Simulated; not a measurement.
Computed results, one entry a study. Some values are withheld and marked by numbers in brackets.

## The (001) face of hcp Zn (6-atom slab): surface electronic structure

The cell holds 6 atoms: 6 Zn. Cell: a = 2.670 Å, b = 2.670 Å, c = 25.415 Å, α = 90.0°, β = 90.0°, γ = 120.0°. It derives from Zn. How the cell was made: stoichiometric; both faces alike.; then relaxed. Regions: L1, 1 atom (1 Zn); L2, 1 atom (1 Zn); L3, 1 atom (1 Zn); mid, 1 atom (1 Zn); rest, 2 atoms (2 Zn). Vacuum lies along c.

| Item | Value |
| --- | --- |
| method | DFT, PBEsol, plane-wave PAW, default files, scalar-relativistic |
| program | unnamed code |
| settings of one run | cutoff 420 eV, 18×18×1 k-mesh, Fermi-Dirac occupations, smearing width 0.05 eV, photon energies (21.2, 40.8, 100, 1486.7, 5414.7) eV, gaussian fwhm 0.3 eV, lorentzian fwhm at zero 0.2 eV, sample temperature 77 K, light linear, emission gaussian fwhm 0.5 eV, DOS method Gaussian, spectral half width 0.15 eV, supercell matrix ([1, 0, 0], [0, 1, 0], [0, 0, 1]), primitive lattice ([2.67, 0.0, 0.0], [-1.335, 2.312288, 0.0], [0.0, 0.0, 25.415]) Å, paw |
| cost | 3 runs, 33 s in all on 4 threads of Arm Neoverse V1, shared host (the runs of this entry) |
| notes | The program’s warnings: xc potential rough in thin density. |
| work function | [1] |
| Zn 3d centre of the filled part above −10 eV, from the plotted curve, layer 1 | -7.32 eV |
| Zn 3d centre of the filled part above −10 eV, from the plotted curve, layer 3 | -7.59 eV |
| Zn 3d centre of the filled part above −10 eV, from the plotted curve, middle | -7.59 eV |

Fill in the bracketed values.

[1] work function (Zn): 4.20 eV. The Fermi level of the (001) face of hcp Zn (6-atom slab) lies 4.20 eV below the vacuum.

[Hosts, paths, dates, database ids (printed as entryN), source tags and the programs' standing remarks are cut or masked in the printed files.]

[Maps of the electrostatic potential energy from the program leave out the sawtooth potential of an applied field or a dipole correction, so their vacuum need not be flat; work functions include it.]
